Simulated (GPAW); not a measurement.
**Collinear magnetic orders of NiS with GPAW**

A self-consistent run ends on one state, which hangs on the start. Several orders of NiS are started in GPAW and their energies compared.

Method: PBE with U = 6 eV on Ni d; plane waves with GPAW's PAW setups, scalar-relativistic, in GPAW 26.7.0.

This is a report of a sequence of runs, with most program output left out.

## 1. The structure

It takes space group P6_3/mmc (No. 194, hexagonal). Conventional cell: a = 3.430 Å, b = 3.430 Å, c = 5.340 Å, α = 90.00°, β = 90.00°, γ = 120.00°. Nearest to Ni lie 6 S at 2.39 Å and 2 Ni at 2.67 Å. S has 6 Ni at 2.39 Å nearest. Farther neighbours and most contacts between anions are not listed.

## 2. Order 1, typed as ferro ++

Parallel moments need no larger cell; this start tests for a ferromagnetic state only. A Hubbard term is added for the open shell, at a value in common use.

Input file order1.py:

```python
import json
import numpy as np
from ase import Atoms
from ase.parallel import paropen, parprint
from gpaw import GPAW

atoms = Atoms(['Ni', 'Ni', 'S', 'S'],
    cell=[[3.43, 0.0, 0.0],
         [-1.715, 2.97046714, 0.0],
         [0.0, 0.0, 5.34]],
    scaled_positions=[[0.0, 0.0, 0.0],
         [0.0, 0.0, 0.5],
         [0.33333333, 0.66666667, 0.25],
         [0.66666667, 0.33333333, 0.75]],
    pbc=True,
    magmoms=[2.0, 2.0, 0.0, 0.0])
atoms.calc = GPAW(mode={'name': 'pw', 'ecut': 550},
    xc='PBE',
    kpts={'size': (8, 8, 4), 'gamma': True},
    occupations={'name': 'fermi-dirac', 'width': 0.05},
    convergence={'density': 1e-05, 'energy': 1e-05},
    maxiter=200,
    setups={'Ni': ':d,6.0'},
    symmetry={'tolerance': 1e-4},
    txt='order1.txt')
e = atoms.get_potential_energy(force_consistent=True)
res = {'free_energy': e, 'energy_sigma0': atoms.get_potential_energy(), 'fermi_energy': atoms.calc.get_fermi_level()}
res['moments'] = atoms.get_magnetic_moments().tolist()
res['total'] = atoms.get_magnetic_moment()
parprint('site moments (muB):', np.round(res['moments'], 3))
parprint(f"total moment: {res['total']:.3f} muB")
parprint(f'free energy: {e:.6f} eV')
atoms.calc.write('order1.gpw')
with paropen('results.json', 'w') as f:
    json.dump(res, f)
```

Launch:

```bash
OMP_NUM_THREADS=1 mpirun -n 4 gpaw python order1.py > order1.log
```

It took 17 s on 4 MPI ranks of Intel Xeon 6975P-C (Granite Rapids), shared host; peak memory 0.82 GiB; 68 s of CPU time.

Spin moment in the augmentation sphere by atom:

```
atom  spin moment in the augmentation sphere (μB)
 Ni1                                         1.67
 Ni2                                         1.67
  S3                                         0.21
  S4                                         0.21
```

Numbers from this step:

```yaml
magnetization: 4.000 μB
final_state: ferromagnetic
```

After 16 cycles the largest moment stands at 1.67 μB.

## 3. Order 2, typed as antiferro q=(0,0,1/2) +-+-

Reversing part of the moments tests the sign of the couplings between them.

The cell is doubled to 8 atoms to hold this order. Its mesh is chosen so that both cells sample the same points.

Input file order2.py:

```python
import json
import numpy as np
from ase import Atoms
from ase.parallel import paropen, parprint
from gpaw import GPAW

atoms = Atoms(['Ni', 'Ni', 'Ni', 'Ni', 'S', 'S', 'S', 'S'],
    cell=[[3.43, 0.0, 0.0],
         [-1.715, 2.97046714, 0.0],
         [0.0, 0.0, 10.68]],
    scaled_positions=[[0.0, 0.0, 0.0],
         [0.0, 0.0, 0.5],
         [0.0, 0.0, 0.25],
         [0.0, 0.0, 0.75],
         [0.33333333, 0.66666667, 0.125],
         [0.33333333, 0.66666667, 0.625],
         [0.66666667, 0.33333333, 0.375],
         [0.66666667, 0.33333333, 0.875]],
    pbc=True,
    magmoms=[2.0, -2.0, 2.0, -2.0, 0.0, 0.0, 0.0, 0.0])
atoms.calc = GPAW(mode={'name': 'pw', 'ecut': 550},
    xc='PBE',
    kpts={'size': (8, 8, 2), 'gamma': True},
    occupations={'name': 'fermi-dirac', 'width': 0.05},
    convergence={'density': 1e-05, 'energy': 1e-05},
    maxiter=200,
    setups={'Ni': ':d,6.0'},
    symmetry={'tolerance': 1e-4},
    txt='order2.txt')
e = atoms.get_potential_energy(force_consistent=True)
res = {'free_energy': e, 'energy_sigma0': atoms.get_potential_energy(), 'fermi_energy': atoms.calc.get_fermi_level()}
res['moments'] = atoms.get_magnetic_moments().tolist()
res['total'] = atoms.get_magnetic_moment()
parprint('site moments (muB):', np.round(res['moments'], 3))
parprint(f"total moment: {res['total']:.3f} muB")
parprint(f'free energy: {e:.6f} eV')
atoms.calc.write('order2.gpw')
with paropen('results.json', 'w') as f:
    json.dump(res, f)
```

Launch:

```bash
OMP_NUM_THREADS=1 mpirun -n 4 gpaw python order2.py > order2.log
```

Wall time 35 s (4 MPI ranks); peak memory 1.1 GiB.

Spin moment in the augmentation sphere by atom:

```
atom  spin moment in the augmentation sphere (μB)
 Ni1                                         1.57
 Ni2                                        -1.57
 Ni3                                         1.57
 Ni4                                        -1.57
  S5                                         0.16
  S6                                        -0.16
  S7                                         0.00
  S8                                         0.00
```

Read from the output:

* magnetization: 0 μB
* final state: antiferromagnetic

It lies 117 meV a seeded atom under the first start, and its largest moment is 1.57 μB against 1.67 μB.

## 4. Run 3 (antiferro +-)

Another pattern of signs weighs the neighbour shells otherwise.

Input file order3.py:

```python
import json
import numpy as np
from ase import Atoms
from ase.parallel import paropen, parprint
from gpaw import GPAW

atoms = Atoms(['Ni', 'Ni', 'S', 'S'],
    cell=[[3.43, 0.0, 0.0],
         [-1.715, 2.97046714, 0.0],
         [0.0, 0.0, 5.34]],
    scaled_positions=[[0.0, 0.0, 0.0],
         [0.0, 0.0, 0.5],
         [0.33333333, 0.66666667, 0.25],
         [0.66666667, 0.33333333, 0.75]],
    pbc=True,
    magmoms=[2.0, -2.0, 0.0, 0.0])
atoms.calc = GPAW(mode={'name': 'pw', 'ecut': 550},
    xc='PBE',
    kpts={'size': (8, 8, 4), 'gamma': True},
    occupations={'name': 'fermi-dirac', 'width': 0.05},
    convergence={'density': 1e-05, 'energy': 1e-05},
    maxiter=200,
    setups={'Ni': ':d,6.0'},
    symmetry={'tolerance': 1e-4},
    txt='order3.txt')
e = atoms.get_potential_energy(force_consistent=True)
res = {'free_energy': e, 'energy_sigma0': atoms.get_potential_energy(), 'fermi_energy': atoms.calc.get_fermi_level()}
res['moments'] = atoms.get_magnetic_moments().tolist()
res['total'] = atoms.get_magnetic_moment()
parprint('site moments (muB):', np.round(res['moments'], 3))
parprint(f"total moment: {res['total']:.3f} muB")
parprint(f'free energy: {e:.6f} eV')
atoms.calc.write('order3.gpw')
with paropen('results.json', 'w') as f:
    json.dump(res, f)
```

Launch:

```bash
OMP_NUM_THREADS=1 mpirun -n 4 gpaw python order3.py > order3.log
```

The job ended after 17 s (4 MPI ranks; peak memory 0.81 GiB; 69 s of CPU time).

Spin moment in the augmentation sphere by atom:

```
atom  spin moment in the augmentation sphere (μB)
 Ni1                                         1.51
 Ni2                                        -1.51
  S3                                         0.00
  S4                                         0.00
```

Read from the output:

- magnetization: 0 μB
- final state: antiferromagnetic

It lies 190 meV a seeded atom under the first start, and its largest moment is 1.51 μB against 1.67 μB.

## 5. Order 4, typed as antiferro q=(0,1/2,0) +-+-

This order needs a doubled cell of 8 atoms. Its mesh is chosen so that both cells sample the same points.

Input file order4.py:

```python
import json
import numpy as np
from ase import Atoms
from ase.parallel import paropen, parprint
from gpaw import GPAW

atoms = Atoms(['Ni', 'Ni', 'Ni', 'Ni', 'S', 'S', 'S', 'S'],
    cell=[[3.43, 0.0, 0.0],
         [-3.43, 5.94093427, 0.0],
         [0.0, 0.0, 5.34]],
    scaled_positions=[[0.0, 0.0, 0.0],
         [0.0, 0.5, 0.0],
         [0.0, 0.0, 0.5],
         [0.0, 0.5, 0.5],
         [0.33333333, 0.33333333, 0.25],
         [0.33333333, 0.83333333, 0.25],
         [0.66666667, 0.16666667, 0.75],
         [0.66666667, 0.66666667, 0.75]],
    pbc=True,
    magmoms=[2.0, -2.0, 2.0, -2.0, 0.0, 0.0, 0.0, 0.0])
atoms.calc = GPAW(mode={'name': 'pw', 'ecut': 550},
    xc='PBE',
    kpts={'size': (8, 4, 4), 'gamma': True},
    occupations={'name': 'fermi-dirac', 'width': 0.05},
    convergence={'density': 1e-05, 'energy': 1e-05},
    maxiter=200,
    setups={'Ni': ':d,6.0'},
    symmetry={'tolerance': 1e-4},
    txt='order4.txt')
e = atoms.get_potential_energy(force_consistent=True)
res = {'free_energy': e, 'energy_sigma0': atoms.get_potential_energy(), 'fermi_energy': atoms.calc.get_fermi_level()}
res['moments'] = atoms.get_magnetic_moments().tolist()
res['total'] = atoms.get_magnetic_moment()
parprint('site moments (muB):', np.round(res['moments'], 3))
parprint(f"total moment: {res['total']:.3f} muB")
parprint(f'free energy: {e:.6f} eV')
atoms.calc.write('order4.gpw')
with paropen('results.json', 'w') as f:
    json.dump(res, f)
```

Launch:

```bash
OMP_NUM_THREADS=1 mpirun -n 4 gpaw python order4.py > order4.log
```

The job ended after 2.7 min (4 MPI ranks; peak memory 1.4 GiB).

Read from the output:

```
magnetization  : 0 μB
final state    : antiferromagnetic
largest moment : 1.570 μB
```

It lies 91.9 meV a seeded atom under the first start, and its largest moment is 1.57 μB against 1.67 μB.

## 6. Order 5, typed as antiferro q=(0,1/2,0) +--+

The cell is doubled to 8 atoms to hold this order. Its mesh is chosen so that both cells sample the same points.

order5.py is the script of step 5 with these lines changed:

```diff
@@ -19,3 +19,3 @@
     pbc=True,
-    magmoms=[2.0, -2.0, 2.0, -2.0, 0.0, 0.0, 0.0, 0.0])
+    magmoms=[2.0, -2.0, -2.0, 2.0, 0.0, 0.0, 0.0, 0.0])
 atoms.calc = GPAW(mode={'name': 'pw', 'ecut': 550},
@@ -28,3 +28,3 @@
     symmetry={'tolerance': 1e-4},
-    txt='order4.txt')
+    txt='order5.txt')
 e = atoms.get_potential_energy(force_consistent=True)
@@ -36,3 +36,3 @@
 parprint(f'free energy: {e:.6f} eV')
-atoms.calc.write('order4.gpw')
+atoms.calc.write('order5.gpw')
 with paropen('results.json', 'w') as f:
```

Launch:

```bash
OMP_NUM_THREADS=1 mpirun -n 4 gpaw python order5.py > order5.log
```

Wall time 2.3 min (4 MPI ranks); peak memory 1.4 GiB; 9.2 min of CPU time.

Numbers from this step:

```yaml
magnetization: 0 μB
final_state: antiferromagnetic
largest_moment: 1.584 μB
```

It lies 109 meV a seeded atom under the first start, and its largest moment is 1.58 μB against 1.67 μB.

## 7. Order 6, typed as no spin polarisation

A run without seeds gives the energy of the state without moments.

Input file nospin.py:

```python
import json
import numpy as np
from ase import Atoms
from ase.parallel import paropen, parprint
from gpaw import GPAW

atoms = Atoms(['Ni', 'Ni', 'S', 'S'],
    cell=[[3.43, 0.0, 0.0],
         [-1.715, 2.97046714, 0.0],
         [0.0, 0.0, 5.34]],
    scaled_positions=[[0.0, 0.0, 0.0],
         [0.0, 0.0, 0.5],
         [0.33333333, 0.66666667, 0.25],
         [0.66666667, 0.33333333, 0.75]],
    pbc=True)
atoms.calc = GPAW(mode={'name': 'pw', 'ecut': 550},
    xc='PBE',
    kpts={'size': (8, 8, 4), 'gamma': True},
    occupations={'name': 'fermi-dirac', 'width': 0.05},
    convergence={'density': 1e-05, 'energy': 1e-05},
    maxiter=200,
    setups={'Ni': ':d,6.0'},
    symmetry={'tolerance': 1e-4},
    txt='nospin.txt')
e = atoms.get_potential_energy(force_consistent=True)
res = {'free_energy': e, 'energy_sigma0': atoms.get_potential_energy(), 'fermi_energy': atoms.calc.get_fermi_level()}
parprint(f'free energy: {e:.6f} eV')
atoms.calc.write('nospin.gpw')
with paropen('results.json', 'w') as f:
    json.dump(res, f)
```

Launch:

```bash
OMP_NUM_THREADS=1 mpirun -n 4 gpaw python nospin.py > nospin.log
```

The job ended after 8.6 s (4 MPI ranks; peak memory 0.75 GiB).

Read from the output:

```
final state : non-magnetic (no spin polarisation)
```

It lies 1019 meV a seeded atom over the first start.

## 8. Energies of the orders

These are free energies at a smearing of 0.05 eV, so its entropy term is in the differences. They are divided by the number of seeded atoms, so that cells of unlike size compare. Wavevectors q in the names are fractions of the reciprocal vectors of the first run's cell.

Orders:

```
                     start        final state  typed order kept  energy over the lowest (meV a seeded atom)  largest site moment (μB)  net moment (μB a primitive cell)  mesh matched  CPU time (s)
                  ferro ++      ferromagnetic               yes                                       189.6                     1.669                                 4           yes         68.14
antiferro q=(0,0,1/2) +-+-  antiferromagnetic               yes                                       72.88                     1.568                                 0           yes         137.2
              antiferro +-  antiferromagnetic               yes                                           0                      1.51                                 0           yes         68.52
antiferro q=(0,1/2,0) +-+-  antiferromagnetic               yes                                        97.7                      1.57                                 0           yes           635
antiferro q=(0,1/2,0) +--+  antiferromagnetic               yes                                       80.32                     1.584                                 0           yes         553.7
      no spin polarisation       non-magnetic                 -                                        1209                         0                                 0           yes         33.24
```

## 9. What came out

```yaml
lowest_state_found: antiferromagnetic (typed antiferro +-)
largest_site_moment: 1.51 μB
next_state: antiferromagnetic, 72.9 meV a seeded atom higher
run_without_spin_seeds_over_the_lowest: 1209 meV a seeded atom
```

The lowest state found is antiferromagnetic, reached from the start antiferro +-, with moments up to 1.51 μB. The next state costs 73 meV a seeded atom. Under a U a spinless open shell is left with part-filled orbitals, which the U penalises, so its energy is no clean measure of what the moments gain. Only 6 starts are shown; other collinear patterns, canted and longer-period orders are not.

[Logs and program files are shortened in this print: banners, set-up blocks, solver, clock and traceback lines can be left out without a mark of their own.]

[Logs are printed without paths, hosts, clocks, repeated set-up lines and the standing remarks that a program may print on its own settings, such as how far it seeks lower states.]

[Hosts, paths, dates, database ids (printed as entryN), source tags and the programs' standing remarks are cut or masked in the printed files.]

[Where a cell is said to come from a database of computed structures, the database is the Materials Project.]
